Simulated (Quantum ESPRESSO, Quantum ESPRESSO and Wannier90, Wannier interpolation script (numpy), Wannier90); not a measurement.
# FeNi: Hall response at cheaper and tighter settings

Cheaper and tighter settings are run for FeNi. Which results move, and what do they cost?

Method: PBE, plane waves, spinors with spin–orbit coupling; Wannier interpolation, in Quantum ESPRESSO and Wannier90.

## Step 1: Set-up

Symmetry: P4/mmm, No. 123, tetragonal system. The conventional cell has a = 2.533 Å, b = 2.533 Å, c = 3.582 Å, α = 90.00°, β = 90.00°, γ = 90.00°. Nearest to Fe lie 8 Ni at 2.53 Å and 4 Fe at 2.53 Å. Nearest to Ni lie 8 Fe at 2.53 Å and 4 Ni at 2.53 Å. Farther neighbours are not listed.

The cell is taken from the Crystallography Open Database. 

## Step 2: Self-consistent run, Quantum ESPRESSO

Anomalous and spin Hall currents need spin–orbit coupling here, so the states are spinors from the start. The run fixes the density and the energy scale for the windows of the Wannier step. With the coupling on, the direction of the moments lowers the symmetry and decides which components may be finite.

Starting order: parallel moments, majority spin along (0.00, 0.00, 1.00).

File scf.in:

```
&control
  calculation = 'scf', prefix = 'w', outdir = './tmp', pseudo_dir = './pseudo'
/
&system
  ibrav = 0, nat = 2, ntyp = 2
  ecutwfc = 74
  occupations = 'smearing', smearing = 'fd', degauss = 0.003675
  nbnd = 55
  noncolin = .true., lspinorb = .true.
  starting_magnetization(1) = 0.262, angle1(1) = 0.0000, angle2(1) = 0.0000
  starting_magnetization(2) = 0.067, angle1(2) = 0.0000, angle2(2) = 0.0000
/
&electrons
  conv_thr = 1e-09, mixing_beta = 0.4, mixing_mode = 'plain', electron_maxstep = 100
/
CELL_PARAMETERS angstrom
 2.53300000 0.00000000 0.00000000
 0.00000000 2.53300000 0.00000000
 0.00000000 0.00000000 3.58200000
ATOMIC_SPECIES
 Fe 1.0 Fe.upf
 Ni 1.0 Ni.upf
ATOMIC_POSITIONS crystal
 Fe 0.00000000 0.00000000 0.00000000
 Ni 0.50000000 0.50000000 0.50000000
K_POINTS automatic
 7 7 5 0 0 0
```

On the command line:

```console
OMP_NUM_THREADS=1 mpirun -n 4 pw.x -nk 4 -in scf.in > scf.out
```

What it wrote:

```text
[excerpt: banner, timings and solver notes left out]
Program PWSCF v.7.5 starts
     bravais-lattice index     =            0
     lattice parameter (alat)  =       4.7867  a.u.
     unit-cell volume          =     155.0931 (a.u.)^3
     number of atoms/cell      =            2
     number of atomic types    =            2
     number of electrons       =        34.00
     number of Kohn-Sham states=           55
[...]
Called by *egterg:
     Called by h_psi:
                                        0.00s GPU  (     389 calls)
     General routines
     Parallel routines
=------------------------------------------------------------------------------=
   JOB DONE.
=------------------------------------------------------------------------------=
=------------------------------------------------------------------------------=
   JOB DONE.
=------------------------------------------------------------------------------=
[key lines of the parts left out:]
total magnetization       =     0.00    -0.00     3.34 Bohr mag/cell
!    total energy              =    -586.15763273 Ry
the Fermi energy is    18.0390 ev
convergence has been achieved in  14 iterations
```

Elapsed: 29 s, on 4 MPI ranks of Arm Neoverse V2, shared host.

Numbers from this step:

```yaml
fermi_energy: 18.04 eV
magnetization: 0, 0, 3.34 μB
absolute_magnetization: 3.68 μB
```

The run ends ferromagnetic, in the typed pattern.

## Step 3: Non-self-consistent run

This interface needs every point of a uniform mesh, without symmetry, and many empty states for the outer window.

File nscf.in:

```
&control
  calculation = 'nscf', prefix = 'w', outdir = './tmp', pseudo_dir = './pseudo', verbosity = 'low'
/
&system
  ibrav = 0, nat = 2, ntyp = 2
  ecutwfc = 74
  occupations = 'smearing', smearing = 'fd', degauss = 0.003675
  nbnd = 90
  noncolin = .true., lspinorb = .true.
  starting_magnetization(1) = 0.262, angle1(1) = 0.0000, angle2(1) = 0.0000
  starting_magnetization(2) = 0.067, angle1(2) = 0.0000, angle2(2) = 0.0000
  nosym = .true., noinv = .true.
/
&electrons
  conv_thr = 1e-09, mixing_beta = 0.4, mixing_mode = 'plain', electron_maxstep = 100, diago_full_acc = .true.
/
CELL_PARAMETERS angstrom
 2.53300000 0.00000000 0.00000000
 0.00000000 2.53300000 0.00000000
 0.00000000 0.00000000 3.58200000
ATOMIC_SPECIES
 Fe 1.0 Fe.upf
 Ni 1.0 Ni.upf
ATOMIC_POSITIONS crystal
 Fe 0.00000000 0.00000000 0.00000000
 Ni 0.50000000 0.50000000 0.50000000
K_POINTS crystal
75
 0.0000000000 0.0000000000 0.0000000000 0.01333333
 0.0000000000 0.0000000000 0.3333333333 0.01333333
 0.0000000000 0.0000000000 0.6666666667 0.01333333
 ... (the rest of the uniform mesh)
```

On the command line:

```console
OMP_NUM_THREADS=1 mpirun -n 4 pw.x -nk 4 -in nscf.in > nscf.out
```

What it wrote:

```text
[excerpt: banner, timings and solver notes left out]
[banner, memory and clock lines left out]
     bravais-lattice index     =            0
     lattice parameter (alat)  =       4.7867  a.u.
     unit-cell volume          =     155.0931 (a.u.)^3
     number of atoms/cell      =            2
     number of atomic types    =            2
     number of electrons       =        34.00
     number of Kohn-Sham states=           90
     kinetic-energy cutoff     =      74.0000  Ry
     charge density cutoff     =     296.0000  Ry
[...]
45.1232  45.1688  45.4086  45.5483  48.9721  49.2267  49.4714  49.9564
    50.5597  51.0297  55.0883  55.1675  55.2548  55.4822  57.7160  57.7351
    59.8627  60.1120  61.2327  61.6394  61.7540  62.1752  63.5394  63.7445
    64.6632  64.9293  65.1181  65.5051  67.7825  67.8999  71.0460  71.4871
    72.5784  73.0171
     the Fermi energy is    18.2067 ev
     (compare with:    18.0390 eV, computed in scf)
     XML data file, pseudopotentials, collected wavefunctions
                                        0.00s GPU  (     634 calls)
                                        0.00s GPU  (     634 calls)
```

Elapsed: 65 s, on 4 MPI ranks; 4.3 min of CPU time.

## Step 4: Overlaps, projections and spin matrices

Overlaps between neighbouring points give spreads and the position operator; the spin matrices serve the spin current.

File pw2wan.in:

```
&inputpp
  outdir = './tmp', prefix = 'w', seedname = 'w'
  write_mmn = .true., write_amn = .true., write_spn = .true., spn_formatted = .true.
/
```

On the command line:

```console
OMP_NUM_THREADS=1 mpirun -n 4 pw2wannier90.x -in pw2wan.in > pw2wannier90.out
```

What it wrote:

```text
[excerpt: banner, timings and solver notes left out]
[banner, memory and clock lines left out]
     Reading nscf_save data
     ./tmp/w.save/
     IMPORTANT: XC functional enforced from input :
     Exchange-correlation= PBE
                           (   1   4   3   4   0   0   0)
     Any further DFT definition will be discarded
     Please, verify this is what you really want
     Reading collected, re-writing distributed wavefunctions
      Spin CASE ( non-collinear )
  Wannier mode is: standalone
  -----------------
  *** Reading nnkp
  -----------------
[...]
0.000000    0.000000    0.000000  1  1  1    1.000000
[... cut ...]
  *** Compute  A projections
  Number of local k points =       75
  AMN calculated
  ---------------
  *** Compute  M
  ---------------
  Number of local k points =       75
  MMN calculated
  ------------------
  *** Compute  Spin
  ------------------
  Number of local k points =       75
  SPIN calculated
  *** Orbital terms are not computed
  *** SHC terms are not computed
  ----------------
  *** Write bands
  ----------------
  *** Plot info is not printed
  *** Parity info is not printed
  ------------
  *** Stop pp
  ------------
     Internal routines:
     Internal routines:
```

Run time: 19 s. Hardware: 4 MPI ranks.

## Step 5: Subspace and localisation

Wannier90 first disentangles the subspace, then fixes the gauge.

File w.win:

```
num_wann = 36
num_bands = 74
exclude_bands = 1-16
dis_win_max = 67.92
dis_froz_max = 20.04
dis_num_iter = 200
dis_conv_tol = 1e-7
dis_mix_ratio = 0.8
num_iter = 200
conv_tol = 1e-6
conv_window = 4
num_print_cycles = 50
guiding_centres = true
spinors = true
spn_formatted = true
write_u_matrices = true
begin projections
f=0.000000,0.000000,0.000000:s;p;d
f=0.500000,0.500000,0.500000:s;p;d
end projections
begin unit_cell_cart
ang
 2.53300000 0.00000000 0.00000000
 0.00000000 2.53300000 0.00000000
 0.00000000 0.00000000 3.58200000
end unit_cell_cart
begin atoms_frac
Fe 0.00000000 0.00000000 0.00000000
Ni 0.50000000 0.50000000 0.50000000
end atoms_frac
mp_grid = 5 5 3
begin kpoints
 0.0000000000 0.0000000000 0.0000000000
 0.0000000000 0.0000000000 0.3333333333
 0.0000000000 0.0000000000 0.6666666667
 ... (the rest of the uniform mesh)
end kpoints
```

On the command line:

```console
OMP_NUM_THREADS=1 mpirun -n 4 wannier90.x w > wannier90.out
```

What it wrote:

```text
[excerpt: banners, tables of k-points and intermediate centres left out]
                                    SYSTEM
                                    ------
                              Lattice Vectors (Ang)
                    a_1     2.533000   0.000000   0.000000
                    a_2     0.000000   2.533000   0.000000
                    a_3     0.000000   0.000000   3.582000
                   Unit Cell Volume:      22.98243  (Ang^3)
                        Reciprocal-Space Vectors (Ang^-1)
                    b_1     2.480531   0.000000   0.000000
[...]
 All done: wannier90 exiting
```

Numbers from this step:

| Property | Result |
| --- | --- |
| gauge-invariant spread | 18.67 Å² |
| diagonal spread | 0.004139 Å² |
| off-diagonal spread | 5.046 Å² |
| total spread | 23.72 Å² |

Interpolated by postw90 (geninterp) along a path through the zone, the model misses the run's bands near the Fermi energy by 31 meV r.m.s. (234 meV at most).

[end of part 1 of 3]

[Logs and program files are shortened in this print: banners, set-up blocks, solver, clock and traceback lines can be left out without a mark of their own.]

[Logs are printed without paths, hosts, clocks, repeated set-up lines and the standing remarks that a program may print on its own settings, such as how far it seeks lower states.]

[Hosts, paths, dates, database ids (printed as entryN), source tags and the programs' standing remarks are cut or masked in the printed files.]

[Where a cell is said to come from a database of computed structures, the database is the Materials Project.]

[Lattice constants of own cells that a recipe calls measured were typed without a cited source.]
